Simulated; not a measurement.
**Magnetic state of hypothetical Gd2BF from several starts**

Wanted: the moments of hypothetical Gd2BF and the energy of each order that was tried.

Program: an electronic-structure code. Level of theory: PBE with U = 3.6 eV on Gd f; plane-wave spin-polarised DFT, collinear, default PAW files, relaxation of atoms and cell. Results are calculated unless marked as measured.

Most raw output is cut from this account.

In doubt: couplings from runs with rigid moments are approximate, which bears on exchange couplings and what follows from them.

## 1. Starting point

Symmetry: R-3m, No. 166, trigonal system. The conventional cell has a = 3.659 Å, b = 3.659 Å, c = 20.360 Å, α = 90.00°, β = 90.00°, γ = 120.00°. Nearest to Gd lie 3 B at 2.47 Å and 3 F at 2.99 Å. Nearest to B lie 6 Gd at 2.47 Å. Nearest to F lie 6 Gd at 2.99 Å. invented: Gd2CCl (R-3m) with B for C, F for Cl. Farther neighbours and most contacts between anions are not listed.

As a file:

```cif
data_structure
_symmetry_space_group_name_H-M 'P 1'
_symmetry_Int_Tables_number 1
_cell_length_a 7.1079
_cell_length_b 7.1079
_cell_length_c 7.1079
_cell_angle_alpha 29.829
_cell_angle_beta 29.829
_cell_angle_gamma 29.829
_cell_volume 78.68
loop_
_atom_site_label
_atom_site_type_symbol
_atom_site_fract_x
_atom_site_fract_y
_atom_site_fract_z
_atom_site_occupancy
Gd1 Gd 0.77051 0.77051 0.77051 1
Gd2 Gd 0.22949 0.22949 0.22949 1
B3 B 0.50000 0.50000 0.50000 1
F4 F 0.00000 0.00000 0.00000 1
```

## 2. A first, coarse relaxation

Cell and atoms are relaxed together, until forces and stress fall under their thresholds.

File input.yaml:

```yaml
crystal:
  lattice:
    - [1.829397, 1.056203, 6.786728]
    - [-1.829397, 1.056203, 6.786728]
    - [0.0, -2.112406, 6.786728]
  atoms:
    - { symbol: Gd, position: [0.77051407, 0.77051407, 0.77051407], spin: 7.0 }
    - { symbol: Gd, position: [0.22948593, 0.22948593, 0.22948593], spin: 7.0 }
    - { symbol: B, position: [0.5, 0.5, 0.5] }
    - { symbol: F, position: [0.0, 0.0, 0.0] }
magnetization:
  spin_polarized: true
kpoints:
  mp_grid: { grid: [8, 8, 8] }
hamiltonian:
  xc: pbe
  hubbard:
    sites: [{ species: Gd, l: f, u_eff: 3.6 }]
    projectors: ortho-atomic
scf:
  occupations: { method: fermi_dirac, width: 0.1 }
  lower_state_search: "off"
relax:
  adjacent_minimum: "off"
  f_tol: 0.05
  max_steps: 40
  cell: { stress_tol: 0.5 }
```

Started as:

```console
dft run input.yaml --threads 2 --pin off --max-ram 5120MiB --backend cpu --events-out ev --progress --plain --runs-dir out
```

Wall time 86 s (2 threads of Arm Neoverse V2, shared host); peak memory 0.68 GiB; 2.7 min of CPU time.

Step by step:

```csv
step,energy less that of the first step (eV),largest force component (eV/Å),pressure (GPa),volume (Å³)
1,0.0000,2.7477,7.08,78.68
2,-0.5101,0.1813,-2.99,81.09
3,-0.6594,0.1661,-1.81,79.53
4,-0.7329,0.2227,-0.20,76.33
5,-0.7427,0.0616,0.09,74.89
6,-0.7428,0.0000,-0.04,75.22
7*,-0.7461,0.0005,0.03,75.22
```

Relaxation steps marked * repeat the geometry before them on a plane-wave basis chosen anew for their cell, so energy and pressure can jump there.

Forces are held to the 12 operations that the run works with; a distortion that breaks them can't arise in this run.

```csv
"conventional cell, symmetrised",before,after,change
a (Å),3.659,3.793,+3.7 %
b (Å),3.659,3.793,+3.7 %
c (Å),20.360,18.115,-11.0 %
volume (Å³/atom),19.67,18.80,-4.4 %
```

The atoms that moved most (Å, as changes of fractional coordinates times the final cell):

```csv
atom,dx,dy,dz,length
Gd1,0.000,0.000,-0.256,0.256
Gd2,0.000,0.000,0.256,0.256
```

The relaxed structure:

```cif
data_structure
_symmetry_space_group_name_H-M 'P 1'
_symmetry_Int_Tables_number 1
_cell_length_a 6.4231
_cell_length_b 6.4231
_cell_length_c 6.4231
_cell_angle_alpha 34.343
_cell_angle_beta 34.343
_cell_angle_gamma 34.343
_cell_volume 75.22
loop_
_atom_site_label
_atom_site_type_symbol
_atom_site_fract_x
_atom_site_fract_y
_atom_site_fract_z
_atom_site_occupancy
Gd1 Gd 0.75639 0.75639 0.75639 1
Gd2 Gd 0.24361 0.24361 0.24361 1
B3 B 0.50000 0.50000 0.50000 1
F4 F 0.00000 0.00000 0.00000 1
```

The relaxation ends with a largest force component of 5.0e-4 eV/Å and a pressure of 0.03 GPa.

## 3. Relaxing the structure

This relaxation starts from the cell in which the run before ended, with a plane-wave basis chosen for that cell.

input.yaml, the sections that differ from step 2:

```yaml
crystal:
  lattice:
    - [1.89632787, 1.09484541, 6.03830985]
    - [-1.89632787, 1.09484541, 6.03830985]
    - [0.0, -2.18969081, 6.03830985]
  atoms:
    - { symbol: Gd, position: [0.75638995, 0.75638995, 0.75638995], spin: 7.0 }
    - { symbol: Gd, position: [0.24361005, 0.24361005, 0.24361005], spin: 7.0 }
    - { symbol: B, position: [0.5, 0.5, 0.5] }
    - { symbol: F, position: [0.0, 0.0, 0.0] }
kpoints:
  mp_grid: { grid: [12, 12, 12] }
relax:
  adjacent_minimum: "off"
  f_tol: 0.01
  max_steps: 60
  cell: {}
# magnetization, hamiltonian, scf: as in step 2
```

It took 2.9 min on 2 threads; peak memory 1.3 GiB.

The steps of the relaxation:

```csv
step,energy less that of the first step (eV),largest force component (eV/Å),pressure (GPa),volume (Å³)
1,0.0000,0.0035,0.03,75.22
2,0.0002,0.0492,0.02,75.29
3,0.0001,0.0347,-0.21,75.35
4,-0.0002,0.0019,-0.01,75.23
5*,-0.0002,0.0019,-0.01,75.23
```

Relaxation steps marked * repeat the geometry before them on a plane-wave basis chosen anew for their cell, so energy and pressure can jump there. Relaxation step 2 was tried and not accepted.

The run keeps the 12 symmetry operations that it works with, so distortions that break them were not tested.

```csv
"conventional cell, symmetrised",before,after,change
a (Å),3.793,3.798,+0.1 %
b (Å),3.793,3.798,+0.1 %
c (Å),18.115,18.067,-0.3 %
volume (Å³/atom),18.80,18.81,+0.0 %
```

The cell grew by 0.0 % in volume.

## 4. Order 1, typed as ferro ++

The density is converged from the given moments; the state reached depends on that start.

All moments start parallel, the simplest order.

input.yaml, the sections that differ from step 3:

```yaml
crystal:
  lattice:
    - [1.89892167, 1.09634294, 6.02227254]
    - [-1.89892167, 1.09634294, 6.02227254]
    - [0.0, -2.19268587, 6.02227254]
  atoms:
    - { symbol: Gd, position: [0.75632777, 0.75632777, 0.75632777], spin: 7.0 }
    - { symbol: Gd, position: [0.24367223, 0.24367223, 0.24367223], spin: 7.0 }
    - { symbol: B, position: [0.5, 0.5, 0.5] }
    - { symbol: F, position: [0.0, 0.0, 0.0] }
scf:
  occupations: { method: fermi_dirac, width: 0.1 }
checkpoint:
  write: ground.run
  compress: false
  write_wavefunctions: false
  write_every: 100000
# magnetization, kpoints, hamiltonian: as in step 3
# relax: removed
```

The job ended after 48 s (2 threads; peak memory 1.1 GiB).

Site moment by atom:

```csv
atom,site moment (μB)
Gd1,6.97
Gd2,6.97
B3,-0.07
F4,0.00
```

The run ends ferromagnetic, with moments up to 6.97 μB.

## 5. Order 2, typed as antiferro +−

Opposed moments come next; the k mesh has the same density, so that energies compare.

input.yaml, as its differences from that of step 4:

```diff
@@ -7,3 +7,3 @@
     - { symbol: Gd, position: [0.75632777, 0.75632777, 0.75632777], spin: 7.0 }
-    - { symbol: Gd, position: [0.24367223, 0.24367223, 0.24367223], spin: 7.0 }
+    - { symbol: Gd, position: [0.24367223, 0.24367223, 0.24367223], spin: -7.0 }
     - { symbol: B, position: [0.5, 0.5, 0.5] }
```

Elapsed: 81 s, on 2 threads; peak memory 1.1 GiB.

Site moment by atom:

```csv
atom,site moment (μB)
Gd1,6.99
Gd2,-6.99
B3,0.00
F4,0.00
```

The run ends antiferromagnetic, with moments up to 6.99 μB, 2.69 meV an atom below the first run in free energy.

## 6. Order 3, typed as antiferro q=(0,1/2,1/2) +−−+

Wavevectors q are in fractions of the reciprocal vectors of the first cell as typed.

The cell is doubled to 8 atoms to hold this order.

input.yaml, the sections that differ from step 5:

```yaml
crystal:
  lattice:
    - [1.89892167, 1.09634294, 6.02227254]
    - [-3.79784334, 2.19268588, 12.04454508]
    - [-1.89892167, -1.09634293, 12.04454508]
  atoms:
    - { symbol: Gd, position: [0.75632777, 0.0, 0.75632777], spin: 7.0 }
    - { symbol: Gd, position: [0.75632777, 0.5, 0.75632777], spin: -7.0 }
    - { symbol: Gd, position: [0.24367223, 0.0, 0.24367223], spin: -7.0 }
    - { symbol: Gd, position: [0.24367223, 0.5, 0.24367223], spin: 7.0 }
    - { symbol: B, position: [0.5, 0.0, 0.5] }
    - { symbol: B, position: [0.5, 0.5, 0.5] }
    - { symbol: F, position: [0.0, 0.0, 0.0] }
    - { symbol: F, position: [0.0, 0.5, 0.0] }
kpoints:
  mp_grid: { grid: [12, 6, 12] }
# magnetization, hamiltonian, scf, checkpoint: as in step 5
```

The job ended after 4.5 min (2 threads; peak memory 3.9 GiB).

Residual by cycle:

cycle, log10 residual and a bar from the least value:
```
        1        2.9 ##############################
        2        1.7 #####################
        3        1.4 ###################
        4        0.6 #############
        5       -0.1 #######
        6       -1.1
```

The run was cut off at its time limit.

After 6 cycles the residual stands at 0.073.

## 7. Run 4 (antiferro q=(0,1/2,1/2) +−+−)

The cell is doubled to 8 atoms to hold this order.

input.yaml, as its differences from that of step 6:

```diff
@@ -8,4 +8,4 @@
     - { symbol: Gd, position: [0.75632777, 0.5, 0.75632777], spin: -7.0 }
-    - { symbol: Gd, position: [0.24367223, 0.0, 0.24367223], spin: -7.0 }
-    - { symbol: Gd, position: [0.24367223, 0.5, 0.24367223], spin: 7.0 }
+    - { symbol: Gd, position: [0.24367223, 0.0, 0.24367223], spin: 7.0 }
+    - { symbol: Gd, position: [0.24367223, 0.5, 0.24367223], spin: -7.0 }
     - { symbol: B, position: [0.5, 0.0, 0.5] }
```

The job ended after 4.5 min (2 threads; peak memory 3.9 GiB).

Residual by cycle:

cycle, log10 residual and a bar from the least value:
```
        1        2.9 ##############################
        2        1.7 #####################
        3        1.4 ###################
        4        0.6 #############
        5       -0.1 ########
        6       -1.2
```

The run was cut off at its time limit.

After 6 cycles the residual stands at 0.067.

## 8. Energies of the orders

Lowest of the starts tried; no proof of the ground state. Ranking, by row:

```csv
typed order,final state,order kept,energy over the lowest (meV an atom),energy (meV a magnetic atom),largest moment (μB),net moment (μB a cell),atoms
antiferro +-,antiferromagnetic,yes,0,0,6.991,0,4
ferro ++,ferromagnetic,yes,2.695,5.39,6.975,14.28,4
```

## 9. What came out

| Property | Result |
| --- | --- |
| lowest state found | antiferromagnetic (typed antiferro +−) |
| largest site moment in that state | 6.99 μB |
| net moment a cell in that state | 0 μB |
| next state | ferromagnetic, 5.39 meV a magnetic atom higher |

What this shows: Of the runs that finished, the antiferromagnetic state from the start «antiferro +−» lies lowest, with moments up to 6.99 μB, 5.4 meV a magnetic atom below the next, a ferromagnetic state. The moments on Gd change by no more than 1 % between the orders, so they keep their size. A coupling run on the lowest state with moments reads a negative rotation (-14 meV a cell at q = (0.00, 0.00, -0.50) of its cell, a point of a coarse mesh), so another order, collinear or not, may lie lower; for orders in the ranking the self-consistent energies outweigh this reading. Not in the ranking, since the run did not finish: «antiferro q=(0,1/2,1/2) +−−+» and «antiferro q=(0,1/2,1/2) +−+−». These are free energies at a smearing of 0.1 eV. Over both relaxations the volume changed by -4.4 %. The shortest Gd–Gd distance went from 3.32 to 3.54 Å.

To bear in mind: Only free energies at a smearing of 0.1 eV are compared; with states at the Fermi level the differences shift at zero width. Only the starts of this study were tried; further patterns, canted and longer-period orders are not in the ranking. The 4f shell is half filled, so it carries no orbital moment to first order.

[Logs and program files are shortened in this print: banners, set-up blocks, solver, clock and traceback lines can be left out without a mark of their own.]

[Logs are printed without paths, hosts, clocks, repeated set-up lines and the standing remarks that a program may print on its own settings, such as how far it seeks lower states.]

[Hosts, paths, dates, database ids (printed as entryN), source tags and the programs' standing remarks are cut or masked in the printed files.]

[Where a cell is said to come from a database of computed structures, the database is the Materials Project.]
